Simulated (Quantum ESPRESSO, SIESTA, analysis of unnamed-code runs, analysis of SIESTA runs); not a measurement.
# V_Cu (site 2) in Cu2O (Pn-3m): how far do the levels depend on the basis and the k-points? (SIESTA), part 3 of 4

Question: at which Fermi levels does V_Cu (site 2) in Cu2O (Pn-3m) change its charge, and how much of the answer depends on the basis and the k-points? The model is a cell of 72 host atoms with 1 Cu taken out.

SIESTA 5.4.2; SIESTA numerical-orbital DFT, PBEsol, DZP basis, PseudoDojo 0.4.1 potentials converted to PSML; charged supercells in a uniform background, point-charge correction with alignment at far sites.

So far. Step 2 (Band edges): The gap at this level is 0.46 eV.

In doubt: a PseudoDojo file used here is known to give poor structures and forces, which bears on pressures, cells, forces and phonons.

## Step 3: Relaxing each charge state (continued)

Level of this step: SIESTA numerical-orbital DFT, PBEsol, DZP basis, PseudoDojo 0.4.1 potentials converted to PSML; relaxation of all atoms of a defect supercell (SIESTA).

Valence density in the bc plane at fractional x = 0.667, through the centre, with atoms of Cu and O within 0.45 Å of it. It is the smooth field of the valence electrons, not physical close to the nuclei.

Ten steps, logarithmic in the rise over the least value, from '0' (0 e/Å³) to '9' (24 e/Å³), each cell a mean:
```
2333566423421000124325664233210001
7984344348962101379843443489621012
9996211269983111499962222699831113
8995100269973232389951112699732323
4652100125643565346521001356435653
2111000011124666321110000111246663
1000000000013665310000000000136653
0000000000012343200000000000023432
0000111100000121000001111000002210
0000122100000000000012221000001110
0001355310000000000124432100000000
1112466521100000000146653111000000
3432466532321000000146663344210001
7984355436873100000135543698510012
9996222249995211100012223899721113
8995111149995344310000112799523433
4652100125753466520000001355346653
1211000011222566520000000111246663
1000000000012355410000000000136652
0000000000001233210000000000023321
0000111100001111100001110000011110
0001233210000001000012332100001000
0002465310000000000024553100000000
0112566521110000011125665211000000
```
Columns run along b (12.0 Å), rows up along c (8.5 Å). Atoms in or near the plane, at fractional coordinates: Cu at (0.30, 0.37), Cu at (0.04, 0.38), O at (0.17, 0.00), O at (0.44, 0.27), Cu at (0.29, 0.88), Cu at (0.04, 0.88), O at (0.17, 0.49), O at (0.42, 0.75), Cu at (0.78, 0.38), O at (0.67, 0.00), O at (0.91, 0.26), Cu at (0.79, 0.87), Cu at (0.54, 0.88), O at (0.65, 0.48) and more.

The states that were run, at one point at (¼, ¼, ¼), on 1 MPI rank of Arm Neoverse V1, shared host:

| charge | moment (μB) | outcome | structures computed | largest displacement of a host atom from its site (Å) | lowest empty less highest filled level (eV) |
| --- | --- | --- | --- | --- | --- |
| −1 | 0 | converged | 14 | 0.30 | 0.97 |
| +1 | 0 | converged | 13 | 0.25 | 0.09 |
| 0 | 1 | converged | 14 | 0.29 | 0.05 |
| +1 | 2 | converged | 14 | 0.26 | -0.05 |

At charge +1 (moment 2 μB) filled and empty levels, counted over both spins and all k-points, touch or overlap: the last carrier shares a level or a band, or the held moment keeps an electron of one spin above an empty level of the other.

Against the host's sites the lattice moves most at charge −1 (0.30 Å); the smallest move among the states is 0.25 Å.

## Step 4: Corrections and levels

A charged cell interacts with its images and the background. The point-charge term, screened by the static dielectric constant, takes that out, and the potential far from the defect is aligned with the host's. Chemical potentials: Cu (fcc) and O (O2 molecule), run alike.

By state, in eV; the first energy still holds the atoms taken out or put in:

| charge | moment (μB) | energy over the host, electrons at the valence top | point-charge term | potential shift at far sites | its spread | correction |
| --- | --- | --- | --- | --- | --- | --- |
| −1 | 0 | 5154.84 | 0.171 | 0.024 | 0.084 | 0.147 |
| 0 | 1 | 5155.03 | 0.000 | - | - | 0.000 |
| +1 | 0 | 5155.29 | 0.171 | -0.101 | 0.097 | 0.070 |
| +1 | 2 | 5155.36 | 0.171 | -0.093 | 0.097 | 0.078 |

Potentials at atomic sites for charge −1, some of the atoms; distances and the model charge refer to the site on which the defect was built:

| atom | distance from that site (Å) | potential less the host's (eV) | point-charge model (eV) |
| --- | --- | --- | --- |
| O18 | 1.542 | 2.361 | 0.439 |
| Cu56 | 2.883 | 0.193 | 0.095 |
| O50 | 3.513 | 0.063 | 0.049 |
| Cu65 | 4.238 | 0.024 | 0.048 |
| O70 | 4.544 | 0.186 | -0.013 |
| Cu21 | 5.152 | -0.086 | -0.064 |
| Cu5 | 5.188 | -0.079 | -0.072 |
| O71 | 5.513 | -0.056 | -0.073 |
| Cu63 | 5.980 | -0.092 | -0.071 |
| O13 | 6.259 | 0.018 | -0.092 |
| Cu61 | 7.934 | -0.123 | -0.097 |

Over the charge states the far sites scatter by a standard deviation of up to 0.10 eV about the model once its mean shift is taken off, which is the uncertainty of the alignment.

Limit set by the element alone; other compounds of these elements are not counted. Chemical potentials from the elements' reference states: Cu 0.00 eV, O -1.04 eV. Formation energy by charge state (Cu-rich; gap 0.46 eV):

| charge | at valence top (eV) | at conduction bottom (eV) | correction included (eV) |
| --- | --- | --- | --- |
| +1 | 0.63 | 1.09 | 0.07 |
| 0 | 0.29 | 0.29 | 0.00 |
| −1 | 0.25 | -0.21 | 0.15 |

```json
{"Fermi level (eV)": "0.00", "lowest formation energy (eV)": "0.25"}
{"Fermi level (eV)": "0.04", "lowest formation energy (eV)": "0.21"}
{"Fermi level (eV)": "0.08", "lowest formation energy (eV)": "0.17"}
{"Fermi level (eV)": "0.13", "lowest formation energy (eV)": "0.13"}
{"Fermi level (eV)": "0.17", "lowest formation energy (eV)": "0.09"}
{"Fermi level (eV)": "0.21", "lowest formation energy (eV)": "0.04"}
{"Fermi level (eV)": "0.25", "lowest formation energy (eV)": "0.00"}
{"Fermi level (eV)": "0.29", "lowest formation energy (eV)": "-0.04"}
{"Fermi level (eV)": "0.34", "lowest formation energy (eV)": "-0.08"}
{"Fermi level (eV)": "0.38", "lowest formation energy (eV)": "-0.12"}
{"Fermi level (eV)": "0.42", "lowest formation energy (eV)": "-0.17"}
{"Fermi level (eV)": "0.46", "lowest formation energy (eV)": "-0.21"}
```

Limit set by the element alone; other compounds of these elements are not counted. Chemical potentials from the elements' reference states: O 0.00 eV, Cu -0.52 eV. Formation energy by charge state (O-rich; gap 0.46 eV):

| charge | at valence top (eV) | at conduction bottom (eV) | correction included (eV) |
| --- | --- | --- | --- |
| +1 | 0.11 | 0.57 | 0.07 |
| 0 | -0.22 | -0.22 | 0.00 |
| −1 | -0.26 | -0.73 | 0.15 |

| Fermi level (eV) | lowest formation energy (eV) |
| --- | --- |
| 0.00 | -0.26 |
| 0.04 | -0.31 |
| 0.08 | -0.35 |
| 0.13 | -0.39 |
| 0.17 | -0.43 |
| 0.21 | -0.47 |
| 0.25 | -0.52 |
| 0.29 | -0.56 |
| 0.34 | -0.60 |
| 0.38 | -0.64 |
| 0.42 | -0.68 |
| 0.46 | -0.73 |

So at this level: (+1/0) at -0.33 eV (-0.26 without the correction) and (0/−1) at -0.04 eV (-0.19 without the correction), in a gap of 0.46 eV. (+1/0) and (0/−1) lie outside the gap, so the charge beyond is not the lowest at any Fermi level in the gap, within the error of the correction.

## Step 5: SIESTA, PBEsol, DZP, energy shift 0.005 Ry, with orbitals at the vacancy, 2×2×2

The k-points change from one point at (¼, ¼, ¼) to 2×2×2 shifted by half a step on the same structures. A defect state disperses through its periodic images, and a carrier in a host band fills it differently at other k-points; both move the energies of the states that hold these electrons.

File defect.fdf:

```
SystemName                      Cu47O24
SystemLabel                     defect
NumberOfSpecies                 3
NumberOfAtoms                   72
%block ChemicalSpeciesLabel
  1   29 Cu
  2    8 O
  3  -29 Cu_ghost
%endblock ChemicalSpeciesLabel
LatticeConstant                 1.0 Ang
%block LatticeVectors
     8.487276000     4.243638000     0.000000000
    -8.487276000     8.487276000     0.000000000
     0.000000000     0.000000000     8.487276000
%endblock LatticeVectors
AtomicCoordinatesFormat         Fractional
%block AtomicCoordinatesAndAtomicSpecies
     0.164934191     0.041477265     0.124478690  1
     0.511460842     0.380268573     0.135547966  1
     0.834416916     0.208960998     0.125591297  1
[... 6 atom lines left out ...]
     0.001556840     0.376267171     0.374283575  1
[... 8 atom lines left out ...]
     0.168752613     0.042639122     0.626263951  1
[... 26 atom lines left out ...]
     0.000056948     0.874366326     0.375329729  1
[... 12 atom lines left out ...]
     0.833669444     0.958255118     0.623998560  1
[... 9 atom lines left out ...]
    -0.009629395     0.747354825     0.746264408  2
[... 2 atom lines left out ...]
     0.666666667     0.541666608     0.374999941  3
%endblock AtomicCoordinatesAndAtomicSpecies
%block kgrid.MonkhorstPack
    2   0   0  0.50
    0   2   0  0.50
    0   0   2  0.50
%endblock kgrid.MonkhorstPack
XC.Functional                   GGA
XC.Authors                      PBEsol
PAO.BasisSize                   DZP
PAO.EnergyShift                 0.005 Ry
Mesh.Cutoff                     300 Ry
NetCharge                       -1.0
OccupationFunction              FD
ElectronicTemperature           0.01 eV
MaxSCFIterations                150
SCF.MustConverge                true
SCF.Mixer.Method                Pulay
SCF.Mixer.Weight                0.2
SCF.Mixer.History               10
SCF.DM.Tolerance                1.0e-4
SCF.H.Tolerance                 1.0e-3 eV
WriteForces                     true
Charge.Mulliken                 end
SaveRho                         true
SaveElectrostaticPotential      true
Charge.Hirshfeld                end
Charge.Voronoi                  end
```

Run with:

```
$ OMP_NUM_THREADS=1 siesta defect.fdf > defect.out
```

What it wrote:

```text
Version         : 5.4.2

                           ***********************
                           *  WELCOME TO SIESTA  *
                           ***********************

[...]
reinit: Reading from file defect.fdf

reinit: -----------------------------------------------------------------------
reinit: System Name: Cu47O24
reinit: -----------------------------------------------------------------------
reinit: System Label: defect
reinit: -----------------------------------------------------------------------

initatom: Reading input for the pseudopotentials and atomic orbitals ----------
Species number:   1 Atomic number:   29 Label: Cu
Species number:   2 Atomic number:    8 Label: O
Species number:   3 Atomic number:  -29 Label: Cu_ghost (floating PAOs)

[... pseudopotential checks and orbital generation ...]

prinput: Basis input

PAO.BasisType split

%block ChemicalSpeciesLabel
    1   29 Cu                      # Species index, atomic number, species label
    2    8 O                       # Species index, atomic number, species label
    3  -29 Cu_ghost                # Species index, atomic number, species label
%endblock ChemicalSpeciesLabel

%block PAO.Basis                 # Define Basis set
# WARNING: This information might be incomplete!
Cu                    5                    # Species label, number of l-shells
 n=3   0   1                         # n, l, Nzeta
   2.281
   1.000
 n=4   0   2                         # n, l, Nzeta
   6.817      4.710
   1.000      1.000
 n=3   1   1                         # n, l, Nzeta
   2.547
[...]
4.548      2.614
[...]
O                     2                    # Species label, number of l-shells
[...]
2   -0.033741    0.034815    0.009674
     3    0.004175    0.002745   -0.004658
[...]
71   -0.013607   -0.000727   -0.011824
    72    0.003894    0.000585    0.003992
   Tot    0.002552   -0.007877    0.010613
   Max    0.034815
   Res    0.010417    sqrt( Sum f_i^2 / 3N )
   Max    0.034815    constrained
[...]
Stress tensor Voigt[x,y,z,yz,xz,xy] (kbar):       12.55       13.20       13.17        0.09        0.10        0.51
(Free)E + p*V (eV/cell)  -253007.9644
Target enthalpy (eV/cell)  -253000.5390
[...]
siesta: Final energy (eV):
siesta:  Band Struct. =  -35970.434053
siesta:       Kinetic =  118536.424562
siesta:       Hartree =   89963.768853
siesta:         Exch. =  -30408.332006
siesta:         Corr. =   -1810.861690
siesta:   Exch.-corr. =  -32219.193696
siesta:  Ion-electron = -300754.122002
siesta:       Ion-ion = -128527.416676
siesta:         Total = -253000.538960
siesta:         Fermi =      -2.396173
[...]
siesta: Stress tensor (static) (eV/Ang**3):
siesta:     0.007833    0.000320    0.000065
siesta:     0.000320    0.008239    0.000054
siesta:     0.000065    0.000054    0.008219
[...]
siesta: Cell volume =        917.056799 Ang**3
[...]
siesta: Pressure (static):
siesta:                Solid            Molecule  Units
siesta:          -0.00008819         -0.00008522  Ry/Bohr**3
siesta:          -0.00809700         -0.00782431  eV/Ang**3
siesta:         -12.97282366        -12.53591974  kBar
[...]
mulliken: Qtot =     1038.000

Mulliken Atomic Populations:
Atom #   charge [q] valence [e]  Species
     1     0.423935   18.576065  Cu
     2     0.348355   18.651645  Cu
     3     0.440192   18.559808  Cu
[...]
13    -0.870348    6.870348  O
    14    -0.858151    6.858151  O
    15    -0.884107    6.884107  O
[...]
64     0.417717   18.582283  Cu
    65     0.426745   18.573255  Cu
[...]
70    -0.860310    6.860310  O
    71    -0.884372    6.884372  O
    72    19.415345   -0.415345  Cu_ghost
 Total    18.000000

[...]
Job completed
```

Hardware: 1 MPI rank of Arm Neoverse V1, shared host.

On the kept structures the largest force at this level is 0.06 eV/Å, so they are close to rest here too.

At charge 0 and +1 (moment 2 μB) filled and empty levels, counted over both spins and all k-points, touch or overlap: the last carrier shares a level or a band, or the held moment keeps an electron of one spin above an empty level of the other.

By state, in eV; the first energy still holds the atoms taken out or put in:

| charge | moment (μB) | energy over the host, electrons at the valence top | point-charge term | potential shift at far sites | its spread | correction |
| --- | --- | --- | --- | --- | --- | --- |
| −1 | 0 | 5154.82 | 0.171 | 0.024 | 0.084 | 0.147 |
| 0 | 1 | 5155.01 | 0.000 | - | - | 0.000 |
| +1 | 0 | 5155.24 | 0.171 | -0.106 | 0.100 | 0.065 |
| +1 | 2 | 5155.37 | 0.171 | -0.093 | 0.096 | 0.078 |

Against the first level the gap goes from 0.46 to 0.46 eV, and the level that moves most, (+1/0), from -0.33 to -0.30 eV. Both gaps come from the dense mesh of the unit cell, so this step does not test the gap. At charge 0, 37 % of the majority spin lies within 4 Å of the centre, against 26 % for an even spread, which points to a carrier spread as in a band; the levels next to it are then no levels of a bound state.

(Part 3 of 4 ends here.)

[Logs are printed without paths, hosts, clocks, repeated set-up lines and the standing remarks that a program may print on its own settings, such as how far it seeks lower states.]

[Hosts, paths, dates, database ids (printed as entryN), source tags and the programs' standing remarks are cut or masked in the printed files.]

[For some hosts the program warned that the k-mesh of the response run may be too coarse for force constants and the static dielectric constant; such warnings are not shown here.]

[Charge tables in the logs are Mulliken or Hirshfeld populations, whose sizes and signs can differ; where basis functions stand at a vacancy, SIESTA counts their charge against the missing atom's valence.]

[In relaxation paths of CP2K, step 0 can be the structure after the first move, since the trajectory file begins there, and the last row can be the final structure solved once more.]

[This study's Quantum ESPRESSO runs used version 7.5.]
